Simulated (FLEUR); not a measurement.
Entries from a set of simulations; values are calculated unless marked as measured.

**SrMn2P2: which magnetic order is lowest**

It takes space group P-3m1 (No. 164, trigonal). Conventional cell: a = 3.852 Å, b = 3.852 Å, c = 7.126 Å, α = 90.00°, β = 90.00°, γ = 120.00°. Sr has 6 P at 3.06 Å nearest. Mn has 4 P at 2.27 to 2.32 Å nearest. Nearest to P lie 4 Mn at 2.27 to 2.32 Å and 3 Sr at 3.06 Å. Farther neighbours are not listed.

```yaml
method: PBEsol; all-electron FLAPW, Dirac cores, scalar-relativistic bands
program: FLEUR MaX-R8.1
settings_of_one_run: kmax 4.4 1/bohr, gmax 13.2 1/bohr, muffin tin radii Sr: 2.8, Mn: 2.53, P: 1.65 bohr, lmax Sr: [10, 8], Mn: [10, 8], P: [6, 4], hist occupations, smearing width 0.03 eV, mixer Anderson, mixing 0.05, max iterations 90, stop 2.00e-5 me/bohr³, collinear spin, 8×8×4 k-mesh, mesh matched on, starting moments 0 3.5 -3.5 0 0 μB
cost: 3 runs, 8.8 min in all on 4 MPI ranks of Intel Xeon Platinum 8488C (Sapphire Rapids), shared host (the runs of this entry)
notes: This is the lowest of 3 finished starts, no proof of the ground state.
lowest_state_found: antiferromagnetic (initial antiferro +-)
largest_site_spin_moment: 2.72 μB
next_finished_state: ferromagnetic, with opposed induced moments, 42.1 meV a seeded atom higher
energy_gained_by_spin_polarisation: 262 meV a seeded atom
```

The lowest state found is antiferromagnetic, reached from the start antiferro +-, with moments up to 2.72 μB. The next finished state costs 42 meV a seeded atom.

[Logs and program files are shortened in this print: banners, set-up blocks, solver, clock and traceback lines can be left out without a mark of their own.]

[Logs are printed without paths, hosts, clocks, repeated set-up lines and the standing remarks that a program may print on its own settings, such as how far it seeks lower states.]

[Hosts, paths, dates, database ids (printed as entryN), source tags and the programs' standing remarks are cut or masked in the printed files.]

[Where a cell is said to come from a database of computed structures, the database is the Materials Project.]
